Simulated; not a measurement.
**How many bands does the GW gap of Zr3N4 (I-43d) need?**

Aim: see how the G0W0 gap of Zr3N4 (I-43d) on PBE moves with empty bands and screening cutoff, and what each rung costs.

Main program and level: unnamed code; G0W0 on PBE, plane waves, PAW; PAW set soft_1.

**1. The starting structure**

Symmetry: I-43d, No. 220, cubic system. Conventional cell: a = 6.740 Å, b = 6.740 Å, c = 6.740 Å, α = 90.00°, β = 90.00°, γ = 90.00°. Nearest to Zr lie 8 N at 2.19 to 2.49 Å. Nearest to N lie 6 Zr at 2.19 to 2.49 Å. Farther neighbours and most contacts between anions are not listed.

Coordinates:

```xyz
14
Lattice="-3.3700 3.3700 3.3700 3.3700 -3.3700 3.3700 3.3700 3.3700 -3.3700" Properties=species:S:1:pos:R:3 pbc="T T T"
Zr    2.5275    0.0000    1.6850
Zr    1.6850    2.5275    0.0000
Zr    0.8425    0.0000    5.0550
Zr    5.0550    0.8425    0.0000
Zr    0.0000    1.6850    2.5275
Zr    0.0000    5.0550    0.8425
N     0.4246    0.4246    0.4246
N    -1.2604    1.2604    4.6304
N    -0.4246    2.9454    0.4246
N     4.6304   -1.2604    1.2604
N     0.4246   -0.4246    2.9454
N     2.1096    2.1096    2.1096
N     2.9454    0.4246   -0.4246
N     1.2604    4.6304   -1.2604
```

The cell and positions come from the Crystallography Open Database and are kept as given unless a step says otherwise.

**2. 137 empty bands, screening to 54 eV**

G0W0 replaces the xc potential by the self-energy, built once from these orbitals. Only a window of levels is corrected, while the sums run over the empty bands that the input names. This step takes PAW set soft_1 files.

File input.yaml:

```yaml
crystal:
  lattice:
    - [-3.37, 3.37, 3.37]
    - [3.37, -3.37, 3.37]
    - [3.37, 3.37, -3.37]
  atoms:
    - { symbol: Zr, position: [0.25, 0.625, 0.375] }
    - { symbol: Zr, position: [0.375, 0.25, 0.625] }
    - { symbol: Zr, position: [0.75, 0.875, 0.125] }
    - { symbol: Zr, position: [0.125, 0.75, 0.875] }
    - { symbol: Zr, position: [0.625, 0.375, 0.25] }
    - { symbol: Zr, position: [0.875, 0.125, 0.75] }
    - { symbol: "N", position: [0.126, 0.126, 0.126] }
    - { symbol: "N", position: [0.874, 0.5, 0.0] }
    - { symbol: "N", position: [0.5, 0.0, 0.374] }
    - { symbol: "N", position: [0.0, 0.874, 0.5] }
    - { symbol: "N", position: [0.374, 0.5, 0.0] }
    - { symbol: "N", position: [0.626, 0.626, 0.626] }
    - { symbol: "N", position: [0.0, 0.374, 0.5] }
    - { symbol: "N", position: [0.5, 0.0, 0.874] }
kpoints:
  mp_grid: { grid: [4, 4, 4] }
hamiltonian:
  xc: pbe
  pseudopotentials: { kind: paw, paw: { folder: soft_1 } }
scf:
  occupations: { method: fixed }
gw:
  n_empty_bands: 137
  ecut_chi: 54
  qp_bands: [v4, c4]
  qp_kpoints: band_edges
  screening: { model: contour_deformation }
```

On the command line:

```console
> dft run input.yaml --threads 2 --pin off --max-ram 73728MiB --backend cuda --events-out ev --progress --plain --runs-dir out --devices 1 --max-vram 13GiB
```

Numbers of over 12 decimals in the logs are rounded to 6 here.

Log:

```text
GPUs: using 1 of 1 available (devices: 1).
Engine: dft, x86_64-unknown-linux-gnu
Pseudopotentials: kind: paw
Pseudopotential: Zr, paw, valence charge 12, recommended cutoff 420 eV (normal), soft_1/Zr.paw
Pseudopotential: N, paw, valence charge 5, recommended cutoff 420 eV (normal), soft_1/N.paw
Functional definition: PBE
  parameter kappa = 0.804
  parameter beta = 0.066725
  exchange = pbe_x(kappa = kappa, mu = beta*pi^2/3)
  correlation = pbe_c(beta = beta)
device memory: the entry about to start is reckoned to put 2.5 GiB on a device that reports 48.9 GiB free (of which the cap on the GPU budget leaves the run 13.0 GiB)
GPU FFT provider: cuFFT
GPU libraries: cuBLAS 13.8.2, cuFFT 12.4.0, cuSOLVER 12.3.4
Crystal: 14 atoms, lattice volume = 153.091 Å³
Basis set: ecut = 420 eV, 3043 PW (Γ)
Bands: 70, of which v1, the nominal top of the filled ones, is band 56 counted from 1 (55 counted from 0)
Symmetry: 24 space group operations
Space group: I-43d (ITA 220), of the structure as read, at distance tolerance 5.3e-5 Å
k-points: 8 of 64 (time reversal used)
Non-local potential: Zr, projectors of the file, l = 0: 3, l = 1: 2, l = 2: 2, l = 3: 1
Non-local potential: N, projectors of the file, l = 0: 2, l = 1: 2, l = 2: 1
PAW form: soft (Blöchl's): semilocal exchange-correlation on the pseudo side does not see the compensation charge
PAW one-centre angular grid: Zr, 590 points (default); XC on 64 Gauss nodes
PAW one-centre angular grid: N, 110 points (default); XC on 64 Gauss nodes
Initial density: superposition of atomic densities (chi_scale 0.1, normalization cell, long waves kept (reshape's long-wave potential 0.00 eV rms))
Initial wavefunctions: pseudopotential atomic-orbital guess
GPU buffer pool allocated for 64000 grid points (all kernels)
GPU transforms: local potential and band sums: pruned to the plane-wave sphere, on 40×40×40
Functional: x = pbe(κ = 0.804, μ = 0.219515), c = pbe(β = 0.066725)
SCF iter   1: F=—  HF=-28197.921398 eV  |F-HF|=—  |Δ(HF+E_count)|=         —  Δρ=7.53e-2  dr2=1.05e1  ethr=3.10e-3  ⟨swp⟩=3.9  Hψ=1762  notcnv=0  defer=76
preconditioner: auto → Resta (q_TF=auto, 2.590 Å⁻¹)  ε∞=4.1  [insulator: Δε(μ)=1.594 eV  Ē_g=16.973 eV  n_scr=42 (ndim 8)  ℏωp=30.0 eV  f_vac=0.000  ε∞_Penn≈4.1]
SCF iter   2: F=—  HF=-28195.972002 eV  |F-HF|=—  |Δ(HF+E_count)|=    1.95e0  Δρ=3.79e-2  dr2=1.07e0  ethr=3.10e-3  ⟨swp⟩=2.8  Hψ=962  notcnv=0  defer=67
SCF iter   3: F=—  HF=-28195.885690 eV  |F-HF|=—  |Δ(HF+E_count)|=   8.63e-2  Δρ=1.84e-2  dr2=2.84e-1  ethr=9.59e-4  ⟨swp⟩=2.0  Hψ=713  notcnv=0  defer=87
SCF iter   4: F=—  HF=-28195.904292 eV  |F-HF|=—  |Δ(HF+E_count)|=   1.86e-2  Δρ=5.89e-3  dr2=3.07e-2  ethr=2.54e-4  ⟨swp⟩=2.0  Hψ=518  notcnv=0  defer=90
SCF iter   5: F=—  HF=-28195.908881 eV  |F-HF|=—  |Δ(HF+E_count)|=   4.59e-3  Δρ=9.21e-4  dr2=7.75e-4  ethr=2.74e-5  ⟨swp⟩=2.8  Hψ=747  notcnv=0  defer=92
SCF iter   6: F=—  HF=-28195.909252 eV  |F-HF|=—  |Δ(HF+E_count)|=   3.71e-4  Δρ=1.25e-4  dr2=1.54e-5  ethr=6.92e-7  ⟨swp⟩=2.2  Hψ=969  notcnv=0  defer=78
SCF iter   7: F=—  HF=-28195.909251 eV  |F-HF|=—  |Δ(HF+E_count)|=   8.99e-7  Δρ=1.37e-5  dr2=1.74e-7  ethr=1.38e-8  ⟨swp⟩=2.6  Hψ=819  notcnv=0  defer=64
SCF iter   8: F=-28195.909251 eV  HF=-28195.909251 eV  |F-HF|=5.24e-10  |Δ(HF+E_count)|=   3.42e-8  Δρ=1.66e-6  dr2=2.89e-9  ethr=8.93e-11  ⟨swp⟩=10.0  Hψ=1884  notcnv=0
SCF 1 converged in 8 iterations: F = -28195.909251 eV  dr2 = 2.89e-9
  greatest PAW one-centre occupation: 0.997 electrons in one spin orbital (limit 2), on the Zr atom at site 4 (counted from 0), in its partial waves of l = 0
device memory: the entry about to start is reckoned to put 3.1 GiB on a device that reports 48.9 GiB free (of which the cap on the GPU budget leaves the run 13.0 GiB)
NSCF: frozen V_eff on 8 k-points
the band table was solved once the SCF had ended and its energy, with any forces and stress, was formed, with the checks that follow a solve (2042 applications of the Hamiltonian). They found nothing against the state; the energy, forces and stress were not computed again (output.eigenvalues in the input reference)
device memory: the entry about to start is reckoned to put 3.0 GiB on a device that reports 48.9 GiB free (of which the cap on the GPU budget leaves the run 13.0 GiB)
NSCF: frozen V_eff on 8 k-points
G₀W₀ screening: q 1/8
[... further progress lines ...]
SCF converged after 8 iterations
Free energy (F): -28195.909251 eV
Harris-Foulkes:  -28195.909251 eV  (|F-HF|=5.24e-10)
Internal energy: -28195.909251 eV  (E = F + TS)
E sigma→0 (E₀):  -28195.909251 eV
Fermi energy:    16.198239 eV
--- Per-component energies (eV) ---
  E_band       = -90.197542
  E_kinetic    = 2944.495687
  E_local      = -3615.778701  (includes V_loc(G=0)·N_el)
  E_nonlocal   = 716.030289
  E_hartree    = 1153.942223
  E_xc         = -1419.402119
  E_vxc        = -1720.502869  (∫ρ·V_xc dr)
  E_paw        = -18802.738648  (= ΣΔE_a)
  E_vpaw       = -722.334264  (= ΣTr[D̂ρ^β])
  E_aug_tail   = 0.006327  (compensation charges beyond the density's cutoff)
  E_ewald      = -9172.464309
  E_smearing   = -0.000000  (= −TS)
  E_closure    = -0.000000  (closes the sum)
  Σ components = -28195.909251   (vs F -28195.909251, Δ=0.00e0)
--- Band table (eV; the first three rows and the last of 8) ---
  k-point 0: bands = [... 52 lower, 14.9531, 16.1982, 16.1982, 16.1982, 16.8877, 16.8877, 17.7006, 17.7006, ... 10 higher]
  k-point 1: bands = [... 52 lower, 14.9155, 15.3059, 15.6773, 15.8969, 17.6061, 17.7159, 18.2277, 18.2428, ... 10 higher]
  k-point 2: bands = [... 52 lower, 14.6710, 14.6710, 15.2926, 15.2926, 18.4557, 18.4557, 18.5397, 18.5397, ... 10 higher]
  k-point 7: bands = [... 52 lower, 15.6430, 15.6430, 15.6430, 15.6430, 19.6000, 19.6000, 19.6000, 19.6000, ... 10 higher]
--- G₀W₀: contour deformation, 7 samples at zero and on the imaginary axis and 2 off it, 64 q-points, 137 empty bands' worth ---
  eigenvalues of the whole cell's RPA ε∞ on this k-mesh (on a slab, of 1 + 4πα/V) = 12.2058, 12.2058, 12.2058; static W/v taken at q = 0 is 0.081929
  bands read: the sum over 193 bands ends inside a degenerate multiplet in 5 slots, whose members it reads at an even weight; the widest, k=7: bands 189 to 194 (counted from 1) at 5/6 each
  gw.qp_kpoints: band_edges: 7 of 8 stored k-points solved, in 1 pass; an edge of the gap read off the rows below is read off those points alone
    valence top: of the k-points left out ik 4 came nearest to being solved in a further pass, in band 56 (counted from 1, as in the quasiparticle table): it holds the edge there only if its correction is more favourable than any solved in that band by at least 1.348 eV; those differ by 0.129 eV
    conduction bottom: of the k-points left out ik 4 came nearest to being solved in a further pass, in band 57 (counted from 1, as in the quasiparticle table): it holds the edge there only if its correction is more favourable than any solved in that band by at least 1.655 eV; those differ by 0.253 eV
    ik  band        ε_KS         Σx   Σc(E_QP)       V_xc       Z   E_QP_lin       E_QP  E_QP is
     0    53     14.9531   -20.8980     3.4947   -17.8445  0.7609    15.3918    15.3942  root
     0    54     16.1982   -21.1376     3.2222   -18.5429  0.7685    16.8221    16.8258  root
     0    55     16.1982   -21.1376     3.2222   -18.5429  0.7685    16.8221    16.8258  root
     0    56     16.1982   -21.1376     3.2222   -18.5429  0.7685    16.8221    16.8258  root
     0    57     16.8877   -11.1324    -3.9287   -16.0254  0.8033    17.8608    17.8520  root
     0    58     16.8877   -11.1324    -3.9287   -16.0254  0.8033    17.8608    17.8520  root
     0    59     17.7006   -11.3955    -4.1546   -16.5961  0.7994    18.7587    18.7466  root
     0    60     17.7006   -11.3955    -4.1546   -16.5961  0.7994    18.7587    18.7466  root
     1    53     14.9155   -20.6058     3.3475   -17.6998  0.7620    15.3544    15.3569  root
     1    54     15.3059   -20.9138     3.4335   -17.9652  0.7626    15.7880    15.7908  root
     1    55     15.6773   -20.8781     3.2699   -18.1682  0.7663    16.2341    16.2373  root
     1    56     15.8969   -20.8048     3.1360   -18.2532  0.7682    16.4780    16.4813  root
     1    57     17.6061   -11.8325    -3.8658   -16.7385  0.7955    18.6580    18.6463  root
     1    58     17.7159   -11.6762    -4.0170   -16.7475  0.7959    18.7828    18.7702  root
     1    59     18.2277   -11.7585    -4.1933   -17.0334  0.7918    19.3241    19.3093  root
     1    60     18.2428   -11.6635    -4.2629   -17.0251  0.7935    19.3568    19.3415  root
     2    53     14.6710   -20.6189     3.4296   -17.6424  0.7587    15.1213    15.1241  root
     2    54     14.6710   -20.6189     3.4296   -17.6424  0.7587    15.1213    15.1241  root
     2    55     15.2926   -20.4456     3.1295   -17.8146  0.7660    15.7883    15.7911  root
     2    56     15.2926   -20.4456     3.1295   -17.8146  0.7660    15.7883    15.7911  root
     2    57     18.4557   -12.0125    -4.2634   -17.4079  0.7892    19.6051    19.5877  root
     2    58     18.4557   -12.0125    -4.2634   -17.4079  0.7892    19.6051    19.5877  root
     2    59     18.5397   -12.4376    -3.8895   -17.4533  0.7845    19.6829    19.6658  root
     2    60     18.5397   -12.4376    -3.8895   -17.4533  0.7845    19.6829    19.6658  root
[...]
7    53     15.6430   -20.8231     3.2370   -18.1061  0.7675    16.1601    16.1629  root
     7    54     15.6430   -20.8231     3.2370   -18.1061  0.7675    16.1601    16.1629  root
     7    55     15.6430   -20.8231     3.2370   -18.1061  0.7675    16.1601    16.1629  root
     7    56     15.6430   -20.8231     3.2370   -18.1061  0.7675    16.1601    16.1629  root
     7    57     19.6000   -12.4503    -4.3739   -18.0415  0.7722    20.8455    20.8172  root
     7    58     19.6000   -12.4503    -4.3739   -18.0415  0.7722    20.8455    20.8172  root
     7    59     19.6000   -12.4503    -4.3739   -18.0415  0.7722    20.8455    20.8172  root
     7    60     19.6000   -12.4503    -4.3739   -18.0415  0.7722    20.8455    20.8172  root
```

Run time: 9.5 s. Hardware: 1 × NVIDIA H100 80GB HBM3 (shared by 6 runs) with 2 threads of AMD EPYC 7R13 (Zen 3), shared host; peak memory 1.2 GiB.

Numbers from this step:

```yaml
bands_summed: 193
rpa_eps_infinity_on_this_mesh_eigenvalues: 12.21, 12.21, 12.21
plane_waves_in_the_screening_matrix: 141
q_points_in_the_mesh: 64
g0w0_gap_on_the_mesh: 1.026 eV
k_of_the_valence_top: 0, 0, 0
k_of_the_conduction_bottom: 0, 0, 0
starting_gap_on_the_mesh: 0.6894 eV
z_at_the_valence_top: 0.7685
z_at_the_conduction_bottom: 0.8033
least_direct_g0w0_gap_on_the_computed_points: 1.026 eV
```

The gap on the mesh goes from 0.69 eV to 1.03 eV, a correction of +0.34 eV. Between the two edge states, bare exchange in place of the xc potential would open the gap by 7.49 eV, and correlation takes back 7.15 eV.

**3. 390 empty bands, screening to 108 eV**

Another rung: the empty bands reach about as high as the screening cutoff, so the two stay in balance.

input.yaml: that of step 2 with these lines changed.

```diff
@@ -28,4 +28,4 @@
 gw:
-  n_empty_bands: 137
-  ecut_chi: 54
+  n_empty_bands: 390
+  ecut_chi: 108
   qp_bands: [v4, c4]
```

Log:

```text
GPUs: using 1 of 1 available (devices: 1).
[...]
GPU FFT provider: cuFFT
GPU libraries: cuBLAS 13.8.2, cuFFT 12.4.0, cuSOLVER 12.3.4
Crystal: 14 atoms, lattice volume = 153.091 Å³
Basis set: ecut = 420 eV, 3043 PW (Γ)
Bands: 70, of which v1, the nominal top of the filled ones, is band 56 counted from 1 (55 counted from 0)
Symmetry: 24 space group operations
[...]
k-points: 8 of 64 (time reversal used)
[...]
GPU buffer pool allocated for 64000 grid points (all kernels)
[...]
SCF iter   1: F=—  HF=-28197.921398 eV  |F-HF|=—  |Δ(HF+E_count)|=         —  Δρ=7.53e-2  dr2=1.05e1  ethr=3.10e-3  ⟨swp⟩=3.9  Hψ=1762  notcnv=0  defer=76
[...]
SCF iter   8: F=-28195.909251 eV  HF=-28195.909251 eV  |F-HF|=5.24e-10  |Δ(HF+E_count)|=   3.42e-8  Δρ=1.66e-6  dr2=2.89e-9  ethr=8.93e-11  ⟨swp⟩=10.0  Hψ=1884  notcnv=0
SCF 1 converged in 8 iterations: F = -28195.909251 eV  dr2 = 2.89e-9
[...]
NSCF: frozen V_eff on 8 k-points
[...]
G₀W₀ screening: q 1/8
[... further progress lines ...]
SCF converged after 8 iterations
Free energy (F): -28195.909251 eV
[...]
Internal energy: -28195.909251 eV  (E = F + TS)
E sigma→0 (E₀):  -28195.909251 eV
Fermi energy:    16.198239 eV
[...]
--- Band table (eV; the first three rows and the last of 8) ---
  k-point 0: bands = [... 52 lower, 14.9531, 16.1982, 16.1982, 16.1982, 16.8877, 16.8877, 17.7006, 17.7006, ... 10 higher]
  k-point 1: bands = [... 52 lower, 14.9155, 15.3059, 15.6773, 15.8969, 17.6061, 17.7159, 18.2277, 18.2428, ... 10 higher]
  k-point 2: bands = [... 52 lower, 14.6710, 14.6710, 15.2926, 15.2926, 18.4557, 18.4557, 18.5397, 18.5397, ... 10 higher]
  k-point 7: bands = [... 52 lower, 15.6430, 15.6430, 15.6430, 15.6430, 19.6000, 19.6000, 19.6000, 19.6000, ... 10 higher]
[...]
0    53     14.9531   -20.8980     3.0198   -17.8445  0.7522    14.9193    14.9193  root
     0    54     16.1982   -21.1376     2.6885   -18.5429  0.7591    16.2920    16.2921  root
     0    55     16.1982   -21.1376     2.6885   -18.5429  0.7591    16.2920    16.2921  root
     0    56     16.1982   -21.1376     2.6885   -18.5429  0.7591    16.2920    16.2921  root
     0    57     16.8877   -11.1324    -4.3691   -16.0254  0.7977    17.4141    17.4116  root
     0    58     16.8877   -11.1324    -4.3691   -16.0254  0.7977    17.4141    17.4116  root
     0    59     17.7006   -11.3955    -4.6118   -16.5961  0.7936    18.2930    18.2894  root
     0    60     17.7006   -11.3955    -4.6118   -16.5961  0.7936    18.2930    18.2894  root
[...]
7    57     19.6000   -12.4503    -4.8841   -18.0415  0.7641    20.3157    20.3069  root
     7    58     19.6000   -12.4503    -4.8841   -18.0415  0.7641    20.3157    20.3069  root
     7    59     19.6000   -12.4503    -4.8841   -18.0415  0.7641    20.3157    20.3069  root
     7    60     19.6000   -12.4503    -4.8841   -18.0415  0.7641    20.3157    20.3069  root
```

The job ended after 20 s (1 × NVIDIA H100 80GB HBM3 (shared by 6 runs) with 2 threads; peak memory 1.6 GiB; 24 s of CPU time).

This step gave:

```
bands summed                                 : 446
RPA ε∞ on this mesh (eigenvalues)            : 11.90, 11.90, 11.90
plane waves in the screening matrix          : 381
q-points in the mesh                         : 64
G0W0 gap on the mesh                         : 1.120 eV
k of the valence top                         : 0, 0, 0
k of the conduction bottom                   : 0, 0, 0
starting gap on the mesh                     : 0.6894 eV
Z at the valence top                         : 0.7591
Z at the conduction bottom                   : 0.7977
least direct G0W0 gap on the computed points : 1.120 eV
```

Against the run with 4×4×4 mesh, 137 empty bands, screening to 54 eV, PAW set soft_1 files, the gap moves by +0.09 eV.

**4. 839 empty bands, screening to 180 eV**

input.yaml: that of step 3 with these lines changed.

```diff
@@ -28,4 +28,4 @@
 gw:
-  n_empty_bands: 390
-  ecut_chi: 108
+  n_empty_bands: 839
+  ecut_chi: 180.0
   qp_bands: [v4, c4]
```

Log:

```text
GPUs: using 1 of 1 available (devices: 1).
[...]
GPU FFT provider: cuFFT
GPU libraries: cuBLAS 13.8.2, cuFFT 12.4.0, cuSOLVER 12.3.4
Crystal: 14 atoms, lattice volume = 153.091 Å³
Basis set: ecut = 420 eV, 3043 PW (Γ)
Bands: 70, of which v1, the nominal top of the filled ones, is band 56 counted from 1 (55 counted from 0)
Symmetry: 24 space group operations
[...]
k-points: 8 of 64 (time reversal used)
[...]
0    60     17.7006   -11.3955    -4.8011   -16.5961  0.7917    18.1017    18.1001  root
[...]
7    57     19.6000   -12.4503    -5.1278   -18.0415  0.7607    20.0668    20.0633  root
     7    58     19.6000   -12.4503    -5.1278   -18.0415  0.7607    20.0668    20.0633  root
     7    59     19.6000   -12.4503    -5.1278   -18.0415  0.7607    20.0668    20.0633  root
     7    60     19.6000   -12.4503    -5.1278   -18.0415  0.7607    20.0668    20.0633  root
[key lines of the parts left out:]
SCF converged after 8 iterations
Free energy (F): -28195.909251 eV
Fermi energy:    16.198239 eV
```

Wall time 68 s (1 × NVIDIA H100 80GB HBM3 (shared by 6 runs) with 2 threads); peak memory 2.8 GiB; 87 s of CPU time.

This step gave:

| Property | Result |
| --- | --- |
| bands summed | 895 |
| RPA ε∞ on this mesh (eigenvalues) | 11.87, 11.87, 11.87 |
| plane waves in the screening matrix | 887 |
| G0W0 gap on the mesh | 1.254 eV |
| k of the valence top | 0, 0, 0 |
| k of the conduction bottom | 0, 0, 0 |
| starting gap on the mesh | 0.6894 eV |
| least direct G0W0 gap on the computed points | 1.254 eV |

Against the run with 4×4×4 mesh, 390 empty bands, screening to 108 eV, PAW set soft_1 files, the gap moves by +0.13 eV.

(Part 1 of 2 ends here.)

[Paths, hosts, dates, memory and timing lines, banners, echoed tables and standing remarks are left out of the program output.]

[Logs are printed without paths, hosts, clocks, repeated set-up lines and the standing remarks that a program may print on its own settings, such as how far it seeks lower states.]

[Runs of the session that timed out or met a known fault of the program may be left out.]

[Cells called generated may have been cut or substituted from an entry of the Crystallography Open Database or the Materials Project.]

[Hosts, paths, dates, database ids (printed as entryN), source tags and the programs' standing remarks are cut or masked in the printed files.]
